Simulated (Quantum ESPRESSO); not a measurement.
# Moments of EuAl2Si2 from a parallel start, part 2 of 2

Aim: the moments that EuAl2Si2 holds when they start parallel.

Quantum ESPRESSO 7.5; PBE with U = 3.6 eV on Eu f (atomic projectors); plane waves with SSSP 1.3 efficiency PBE potentials, no spin-orbit coupling.

So far: The structure; Run 1, typed as ferro +; Start 2: no spin polarisation.

**4. What a mistake does**

As a test, an input with a fault in it is run.

The input, pw.in:

```
&CONTROL
  calculation = 'scf'
  prefix = 'pwscf'
  outdir = './tmp'
  pseudo_dir = './pseudo'
  disk_io = 'nowf'
  tprnfor = .true.
  tstress = .true.
/
&SYSTEM
  ibrav = 0
  nat = 5
  ntyp = 3
  ecutwfc = 50
  nbnd = 28
  occupations = 'smearing'
  smearing = 'mp'
  degauss = 0.01469973
  nspin = 2
  tot_magnetization = 400
  starting_magnetization(1) = 0.4118
  starting_magnetization(2) = 0
  starting_magnetization(3) = 0
/
&ELECTRONS
  conv_thr = 1d-08
  electron_maxstep = 75
  mixing_beta = 0.7
/
ATOMIC_SPECIES
Eu    151.9640 Eu.paw.z_17.atompaw.wentzcovitch.v1.2.upf
Al     26.9815 Al.pbe-n-kjpaw_psl.1.0.0.UPF
Si     28.0850 Si.pbe-n-rrkjus_psl.1.0.0.UPF
CELL_PARAMETERS angstrom
   4.1810000000    0.0000000000    0.0000000000
  -2.0905000000    3.6208522132    0.0000000000
   0.0000000000    0.0000000000    7.2590000000
ATOMIC_POSITIONS crystal
Eu      0.0000000000    0.0000000000    0.0000000000
Al      0.3333333333    0.6666666667    0.6298000000
Al      0.6666666667    0.3333333333    0.3702000000
Si      0.3333333333    0.6666666667    0.2617000000
Si      0.6666666667    0.3333333333    0.7383000000
K_POINTS automatic
8 8 4 0 0 0
HUBBARD {atomic}
U Eu-4f 3.6000
```

Launch:

```console
OMP_NUM_THREADS=1 mpirun -n 4 pw.x -nk 4 -in pw.in > pw.out
```

The log of the run:

```text
     [... lines left out ...]
Program PWSCF v.7.5 starts
     [... lines left out ...]
     Error in routine setup (1):
     too few spin up bands
 %%%%%%%%%%%%%%%%%%%%%%%%%%%%%%%%%%%%%%%%%%%%%%%%%%%%%%%%%%%%%%%%%%%%%%%%%%%%%%
     stopping ...
```

Run time: 0.92 s. Hardware: 4 MPI ranks of Intel Xeon 6975P-C (Granite Rapids), shared host; peak memory 0.05 GiB.

The program refused the input before any cycle.

The program's message: “setup (1): too few spin up bands”

The fault put into the input: tot_magnetization larger than the electron count.

**5. Ranking**

An order is kept where moments of 0.15 μB or more survive with the typed signs; meshes match where a doubled cell samples the same k points as the first cell.

Orders:

| start | final state | typed order kept | energy over the lowest (meV a seeded atom) | largest site moment (μB) | net moment (μB a cell of the first run) | mesh matched | CPU time (s) |
| --- | --- | --- | --- | --- | --- | --- | --- |
| ferro + | ferromagnetic | yes | 0 | 6.806 | 6.993 | yes | 345.2 |
| no spin polarisation | non-magnetic | - | 8487 | 0 | 0 | yes | 390.8 |

**6. The lowest state again, with its states saved**

Changes to pw.in since step 4:

```diff
@@ -5,3 +5,3 @@
   pseudo_dir = './pseudo'
-  disk_io = 'nowf'
+  disk_io = 'low'
   tprnfor = .true.
@@ -11,2 +11,3 @@
   ibrav = 0
+  celldm(1) = 8
   nat = 5
@@ -14,3 +15,3 @@
   ecutwfc = 50
-  nbnd = 28
+  nbnd = 32
   occupations = 'smearing'
@@ -19,3 +20,2 @@
   nspin = 2
-  tot_magnetization = 400
   starting_magnetization(1) = 0.4118
@@ -26,3 +26,3 @@
   conv_thr = 1d-08
-  electron_maxstep = 75
+  electron_maxstep = 150
   mixing_beta = 0.7
@@ -33,6 +33,6 @@
 Si     28.0850 Si.pbe-n-rrkjus_psl.1.0.0.UPF
-CELL_PARAMETERS angstrom
-   4.1810000000    0.0000000000    0.0000000000
-  -2.0905000000    3.6208522132    0.0000000000
-   0.0000000000    0.0000000000    7.2590000000
+CELL_PARAMETERS alat
+   0.9876181158825    0.0000000000000    0.0000000000000
+  -0.4938090579413    0.8553023775866    0.0000000000000
+   0.0000000000000    0.0000000000000    1.7146902423323
 ATOMIC_POSITIONS crystal
```

The log of the run:

```text
     [... lines left out ...]
Program PWSCF v.7.5 starts
     [... lines left out ...]
     number of atoms/cell      =            5
     [... lines left out ...]
     number of electrons       =        31.00
     number of Kohn-Sham states=           32
     kinetic-energy cutoff     =      50.0000  Ry
     charge density cutoff     =     200.0000  Ry
     scf convergence threshold =      1.0E-08
     [... lines left out ...]
     12 Sym. Ops., with inversion, found
     [... lines left out ...]
     number of k points=    35  Methfessel-Paxton smearing, width (Ry)=  0.0147
     [... lines left out ...]
     iteration # 14     ecut=    50.00 Ry     beta= 0.70
     [... lines left out ...]
     Magnetic moment per site  (integrated on atomic sphere of radius R)
     atom   1 (R=0.299)  charge= 14.8511  magn=  6.8060
     atom   2 (R=0.247)  charge=  1.1498  magn= -0.0058
     atom   3 (R=0.247)  charge=  1.1498  magn= -0.0058
     atom   4 (R=0.247)  charge=  2.1993  magn= -0.0312
     atom   5 (R=0.247)  charge=  2.1993  magn= -0.0312
     [... lines left out ...]
     Tr[ns(  1)] (up, down, total) =   6.85450  0.01553  6.87003
     [... lines left out ...]
     the Fermi energy is     7.9631 ev
!    total energy              =    -744.48851766 Ry
     estimated scf accuracy    <          3.9E-09 Ry
     smearing contrib. (-TS)   =       0.00028771 Ry
     [... lines left out ...]
     total magnetization       =     6.99 Bohr mag/cell
     absolute magnetization    =     7.22 Bohr mag/cell
     convergence has been achieved in  14 iterations
     [... lines left out ...]
     Total force =     0.026259     Total SCF correction =     0.000052
     [... lines left out ...]
          total   stress  (Ry/bohr**3)                   (kbar)     P=      -10.16
     [... lines left out ...]
```

Run time: 65 s. Hardware: 4 MPI ranks; peak memory 0.89 GiB.

Numbers from this step:

| Property | Result |
| --- | --- |
| smearing term TS | -0.003915 eV |
| pressure | -1.016 GPa |
| magnetization | 6.993 μB |
| absolute magnetization | 7.223 μB |
| final state | ferromagnetic |
| largest moment | 6.806 μB |

**7. Löwdin moments**

projwfc.x projects the saved states on orthogonalised atomic orbitals of the pseudopotential files.

The log of the run:

```text
[banner, memory and clock lines left out]
Program PROJWFC v.7.5 starts

     [... lines left out ...]
     file Eu.paw.z_17.atompaw.wentzcovitch.v1.2.upf: wavefunction(s)  6S 0P 5D 0D 4F 0F renormalized
     file Al.pbe-n-kjpaw_psl.1.0.0.UPF: wavefunction(s)  3S 3P renormalized

     IMPORTANT: XC functional enforced from input :
     Exchange-correlation= PBE
                           (   1   4   3   4   0   0   0)
     Any further DFT definition will be discarded
     Please, verify this is what you really want

     G-vector sticks info

     Gaussian broadening (read from input): ngauss,degauss=   0    0.010000

     Calling projwave ....

  Problem Sizes
  natomwfc =           48
  nbnd     =           32
  nkstot   =           70
  npwx     =         4453
  nkb      =          104

     Atomic states used for projection
     (read from pseudopotential files):

     state #   1: atom   1 (Eu ), wfc  1 (l=0 m= 1)
     state #   2: atom   1 (Eu ), wfc  2 (l=0 m= 1)
     state #   3: atom   1 (Eu ), wfc  3 (l=1 m= 1)
     state #   4: atom   1 (Eu ), wfc  3 (l=1 m= 2)
     state #   5: atom   1 (Eu ), wfc  3 (l=1 m= 3)
     state #   6: atom   1 (Eu ), wfc  4 (l=1 m= 1)
     state #   7: atom   1 (Eu ), wfc  4 (l=1 m= 2)
     state #   8: atom   1 (Eu ), wfc  4 (l=1 m= 3)
     state #   9: atom   1 (Eu ), wfc  5 (l=2 m= 1)
     state #  10: atom   1 (Eu ), wfc  5 (l=2 m= 2)
     state #  11: atom   1 (Eu ), wfc  5 (l=2 m= 3)
     state #  12: atom   1 (Eu ), wfc  5 (l=2 m= 4)
     state #  13: atom   1 (Eu ), wfc  5 (l=2 m= 5)
     state #  14: atom   1 (Eu ), wfc  6 (l=2 m= 1)
[...]
state #  21: atom   1 (Eu ), wfc  7 (l=3 m= 3)
     state #  22: atom   1 (Eu ), wfc  7 (l=3 m= 4)
     state #  23: atom   1 (Eu ), wfc  7 (l=3 m= 5)
     state #  24: atom   1 (Eu ), wfc  7 (l=3 m= 6)
     state #  25: atom   1 (Eu ), wfc  7 (l=3 m= 7)
     state #  26: atom   1 (Eu ), wfc  8 (l=3 m= 1)
     state #  27: atom   1 (Eu ), wfc  8 (l=3 m= 2)
     state #  28: atom   1 (Eu ), wfc  8 (l=3 m= 3)
     state #  29: atom   1 (Eu ), wfc  8 (l=3 m= 4)
     state #  30: atom   1 (Eu ), wfc  8 (l=3 m= 5)
     state #  31: atom   1 (Eu ), wfc  8 (l=3 m= 6)
     state #  32: atom   1 (Eu ), wfc  8 (l=3 m= 7)
     state #  33: atom   2 (Al ), wfc  1 (l=0 m= 1)
     state #  34: atom   2 (Al ), wfc  2 (l=1 m= 1)
     state #  35: atom   2 (Al ), wfc  2 (l=1 m= 2)
     state #  36: atom   2 (Al ), wfc  2 (l=1 m= 3)
     state #  37: atom   3 (Al ), wfc  1 (l=0 m= 1)
     state #  38: atom   3 (Al ), wfc  2 (l=1 m= 1)
     state #  39: atom   3 (Al ), wfc  2 (l=1 m= 2)
     state #  40: atom   3 (Al ), wfc  2 (l=1 m= 3)
     state #  41: atom   4 (Si ), wfc  1 (l=0 m= 1)
     state #  42: atom   4 (Si ), wfc  2 (l=1 m= 1)
     state #  43: atom   4 (Si ), wfc  2 (l=1 m= 2)
     state #  44: atom   4 (Si ), wfc  2 (l=1 m= 3)
     state #  45: atom   5 (Si ), wfc  1 (l=0 m= 1)
     state #  46: atom   5 (Si ), wfc  2 (l=1 m= 1)
     state #  47: atom   5 (Si ), wfc  2 (l=1 m= 2)
     state #  48: atom   5 (Si ), wfc  2 (l=1 m= 3)

 [... projections of the bands left out ...]

Lowdin Charges:

     Atom #   1: total charge =  16.6760, s =  2.2780, p =  5.9002, d =  1.5108, f =  6.9870
                 spin up      =  11.8692, s =  1.1485,
                 spin up      =  11.8692, p =  2.9580, pz=  0.9962, px=  0.9809, py=  0.9809,
                 spin up      =  11.8692, d =  0.8510, dz2=  0.1451, dxz=  0.1851, dyz=  0.1851, dx2-y2=  0.1679, dxy=  0.1679,
                 spin up      =  11.8692, f =  6.9116, fz3=  0.9880, fxz2=  0.9866, fyz2=  0.9866, fzx2-zy2=  0.9791, fxyz=  0.9791, fx3-3xy2=  1.0064, f3yx2-y3=  0.9859,
                 spin down    =   4.8068, s =  1.1294,
                 spin down    =   4.8068, p =  2.9421, pz=  0.9913, px=  0.9754, py=  0.9754,
                 spin down    =   4.8068, d =  0.6598, dz2=  0.0911, dxz=  0.1567, dyz=  0.1567, dx2-y2=  0.1277, dxy=  0.1277,
                 spin down    =   4.8068, f =  0.0754, fz3=  0.0062, fxz2=  0.0116, fyz2=  0.0116, fzx2-zy2=  0.0077, fxyz=  0.0077, fx3-3xy2=  0.0240, f3yx2-y3=  0.0066,
                 polarization =   7.0625, s =  0.0191, p =  0.0159, d =  0.1912, f =  6.8363
     Atom #   2: total charge =   2.7676, s =  0.8501, p =  1.9175, d =  0.0000, f =  0.0000
                 spin up      =   1.3901, s =  0.4266,
                 spin up      =   1.3901, p =  0.9635, pz=  0.3254, px=  0.3190, py=  0.3190,
                 spin up      =   1.3901, d =  0.0000, dz2=  0.0000, dxz=  0.0000, dyz=  0.0000, dx2-y2=  0.0000, dxy=  0.0000,
                 spin up      =   1.3901, f =  0.0000, fz3=  0.0000, fxz2=  0.0000, fyz2=  0.0000, fzx2-zy2=  0.0000, fxyz=  0.0000, fx3-3xy2=  0.0000, f3yx2-y3=  0.0000,
                 spin down    =   1.3775, s =  0.4235,
                 spin down    =   1.3775, p =  0.9540, pz=  0.3173, px=  0.3184, py=  0.3184,
                 spin down    =   1.3775, d =  0.0000, dz2=  0.0000, dxz=  0.0000, dyz=  0.0000, dx2-y2=  0.0000, dxy=  0.0000,
                 spin down    =   1.3775, f =  0.0000, fz3=  0.0000, fxz2=  0.0000, fyz2=  0.0000, fzx2-zy2=  0.0000, fxyz=  0.0000, fx3-3xy2=  0.0000, f3yx2-y3=  0.0000,
                 polarization =   0.0126, s =  0.0031, p =  0.0095, d =  0.0000, f =  0.0000
     Atom #   3: total charge =   2.7676, s =  0.8501, p =  1.9175, d =  0.0000, f =  0.0000
                 spin up      =   1.3901, s =  0.4266,
                 spin up      =   1.3901, p =  0.9635, pz=  0.3254, px=  0.3190, py=  0.3190,
                 spin up      =   1.3901, d =  0.0000, dz2=  0.0000, dxz=  0.0000, dyz=  0.0000, dx2-y2=  0.0000, dxy=  0.0000,
                 spin up      =   1.3901, f =  0.0000, fz3=  0.0000, fxz2=  0.0000, fyz2=  0.0000, fzx2-zy2=  0.0000, fxyz=  0.0000, fx3-3xy2=  0.0000, f3yx2-y3=  0.0000,
                 spin down    =   1.3775, s =  0.4235,
                 spin down    =   1.3775, p =  0.9540, pz=  0.3173, px=  0.3184, py=  0.3184,
                 spin down    =   1.3775, d =  0.0000, dz2=  0.0000, dxz=  0.0000, dyz=  0.0000, dx2-y2=  0.0000, dxy=  0.0000,
                 spin down    =   1.3775, f =  0.0000, fz3=  0.0000, fxz2=  0.0000, fyz2=  0.0000, fzx2-zy2=  0.0000, fxyz=  0.0000, fx3-3xy2=  0.0000, f3yx2-y3=  0.0000,
                 polarization =   0.0126, s =  0.0031, p =  0.0095, d =  0.0000, f =  0.0000
     Atom #   4: total charge =   4.3216, s =  1.2005, p =  3.1211, d =  0.0000, f =  0.0000
                 spin up      =   2.1303, s =  0.5944,
                 spin up      =   2.1303, p =  1.5358, pz=  0.5158, px=  0.5100, py=  0.5100,
                 spin up      =   2.1303, d =  0.0000, dz2=  0.0000, dxz=  0.0000, dyz=  0.0000, dx2-y2=  0.0000, dxy=  0.0000,
                 spin up      =   2.1303, f =  0.0000, fz3=  0.0000, fxz2=  0.0000, fyz2=  0.0000, fzx2-zy2=  0.0000, fxyz=  0.0000, fx3-3xy2=  0.0000, f3yx2-y3=  0.0000,
                 spin down    =   2.1913, s =  0.6060,
                 spin down    =   2.1913, p =  1.5852, pz=  0.5371, px=  0.5241, py=  0.5241,
                 spin down    =   2.1913, d =  0.0000, dz2=  0.0000, dxz=  0.0000, dyz=  0.0000, dx2-y2=  0.0000, dxy=  0.0000,
                 spin down    =   2.1913, f =  0.0000, fz3=  0.0000, fxz2=  0.0000, fyz2=  0.0000, fzx2-zy2=  0.0000, fxyz=  0.0000, fx3-3xy2=  0.0000, f3yx2-y3=  0.0000,
                 polarization =  -0.0610, s = -0.0116, p = -0.0494, d =  0.0000, f =  0.0000
     Atom #   5: total charge =   4.3216, s =  1.2005, p =  3.1211, d =  0.0000, f =  0.0000
                 spin up      =   2.1303, s =  0.5944,
                 spin up      =   2.1303, p =  1.5358, pz=  0.5158, px=  0.5100, py=  0.5100,
                 spin up      =   2.1303, d =  0.0000, dz2=  0.0000, dxz=  0.0000, dyz=  0.0000, dx2-y2=  0.0000, dxy=  0.0000,
                 spin up      =   2.1303, f =  0.0000, fz3=  0.0000, fxz2=  0.0000, fyz2=  0.0000, fzx2-zy2=  0.0000, fxyz=  0.0000, fx3-3xy2=  0.0000, f3yx2-y3=  0.0000,
                 spin down    =   2.1913, s =  0.6060,
                 spin down    =   2.1913, p =  1.5852, pz=  0.5371, px=  0.5241, py=  0.5241,
                 spin down    =   2.1913, d =  0.0000, dz2=  0.0000, dxz=  0.0000, dyz=  0.0000, dx2-y2=  0.0000, dxy=  0.0000,
                 spin down    =   2.1913, f =  0.0000, fz3=  0.0000, fxz2=  0.0000, fyz2=  0.0000, fzx2-zy2=  0.0000, fxyz=  0.0000, fx3-3xy2=  0.0000, f3yx2-y3=  0.0000,
                 polarization =  -0.0610, s = -0.0116, p = -0.0494, d =  0.0000, f =  0.0000
     Spilling Parameter:   0.0047
```

Wall time 3.7 s (4 MPI ranks); peak memory 0.32 GiB; 14 s of CPU time.

```csv
atom,moment in the sphere (μB),Löwdin moment (μB),Löwdin charge (e)
Eu1,6.806,7.062,16.676
Al2,-0.006,0.013,2.768
Al3,-0.006,0.013,2.768
Si4,-0.031,-0.061,4.322
Si5,-0.031,-0.061,4.322
```

**8. Occupations of the corrected shells in the lowest state**

Occupations of the Hubbard shells:

```
block  type  shell  spin  electrons                         occupation numbers
    1    Eu     4f    up      6.855  0.968 0.968 0.978 0.984 0.984 0.986 0.987
    1    Eu     4f  down     0.0155  0.000 0.001 0.002 0.002 0.003 0.004 0.004
```

**9. What came out**

| Quantity | Value |
| --- | --- |
| state found | ferromagnetic (from ferro +) |
| largest site moment | 6.81 μB |
| state without moments (under the same U) | 8487 meV a seeded atom higher |

What this shows: Under a U the spinless run pays the Hubbard penalty of a partly filled shell, so its energy overstates what forming the moments gains. The largest moment reads 6.81 μB in the sphere and 7.06 μB by Löwdin projection; a site moment hangs on how space is shared out. No opposed start was run, so this says nothing of the order that the crystal takes. The 4f shell is half filled, so the spin-only picture is fair. The smearing is not Fermi–Dirac, so its width is no temperature. In another run degenerate orbitals of a corrected shell are partly filled, so under the U its energy may be too high.

[Logs and program files are shortened in this print: banners, set-up blocks, solver, clock and traceback lines can be left out without a mark of their own.]

[Logs are printed without paths, hosts, clocks, repeated set-up lines and the standing remarks that a program may print on its own settings, such as how far it seeks lower states.]

[Hosts, paths, dates, database ids (printed as entryN), source tags and the programs' standing remarks are cut or masked in the printed files.]

[Where a cell is said to come from a database of computed structures, the database is the Materials Project.]
